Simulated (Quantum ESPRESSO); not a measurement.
# T-CdBr2: band edges from 1 to 2 sheets (PBEsol, Quantum ESPRESSO)

How do the band edges of T-CdBr2 move as sheets are stacked?

All values are computed: Quantum ESPRESSO 7.5, PBEsol, plane waves, scalar-relativistic unless marked; slabs or sheets with vacuum, the vacuum level from the planar mean of the electrostatic potential.

| sheets | ionisation potential (eV) | affinity (eV) | gap (eV) | gap on the path |
| --- | --- | --- | --- | --- |
| 1 | 7.15 | 3.83 | 3.32 | direct at Γ |
| 2 | 7.13 | 4.09 | 3.04 | direct at Γ |
| crystal, unrelaxed | - | - | 2.72 | - |

From 1 to 2 sheets the gap goes from 3.32 to 3.04 eV: the valence top moves up by 0.02 eV and the conduction bottom down by 0.26 eV. Most of the change is in the conduction band. Levels whose orbitals reach out of the sheet split into bonding and antibonding partners across the gap between sheets, and the partner nearer the gap forms the new edge.

Kohn–Sham gaps are too small, and the added screening by further sheets, which shifts true quasiparticle edges, is missing.

Measured cost of this study's runs, whether or not they are used above (CdBr2, cutoff 544.2 eV), on shared hosts:

| program | run | level | atoms | k-mesh | hardware | wall time |
| --- | --- | --- | --- | --- | --- | --- |
| Quantum ESPRESSO's pw.x | relaxation of atoms | PBEsol+D3(BJ) | 3 | 6×6×1 | 4 MPI ranks of Intel Xeon at 2.50GHz (Skylake/Cascade Lake) | 2.1 min |
| Quantum ESPRESSO's pw.x | SCF | PBEsol | 3 | 12×12×1 | 4 MPI ranks of Intel Xeon at 2.50GHz (Skylake/Cascade Lake) | 1.7 min |
| Quantum ESPRESSO's pp.x and average.x | post-processing | PBEsol | 3 | 12×12×1 | 1 thread of Intel Xeon at 2.50GHz (Skylake/Cascade Lake) | 5.9 s |
| Quantum ESPRESSO's pw.x | bands at fixed density | PBEsol | 3 | – | 4 MPI ranks of Intel Xeon at 2.50GHz (Skylake/Cascade Lake) | 2.5 min |
| Quantum ESPRESSO's pw.x | SCF | PBEsol | 3 | 8×8×8 | 4 MPI ranks of Intel Xeon at 2.50GHz (Skylake/Cascade Lake) | 1.9 min |
| Quantum ESPRESSO's pw.x | relaxation of atoms | PBEsol+D3(BJ) | 6 | 6×6×1 | 4 MPI ranks of Intel Xeon at 2.50GHz (Skylake/Cascade Lake) | 5.8 min |
| Quantum ESPRESSO's pw.x | SCF | PBEsol | 6 | 12×12×1 | 4 MPI ranks of Intel Xeon at 2.50GHz (Skylake/Cascade Lake) | 3.5 min |
| Quantum ESPRESSO's pp.x and average.x | post-processing | PBEsol | 6 | 12×12×1 | 1 thread of Intel Xeon at 2.50GHz (Skylake/Cascade Lake) | 6.9 s |
| Quantum ESPRESSO's pw.x | bands at fixed density | PBEsol | 6 | – | 4 MPI ranks of Intel Xeon at 2.50GHz (Skylake/Cascade Lake) | 5.8 min |

Each time is that of one step. Some steps read the files of earlier runs, which need not all be listed here.
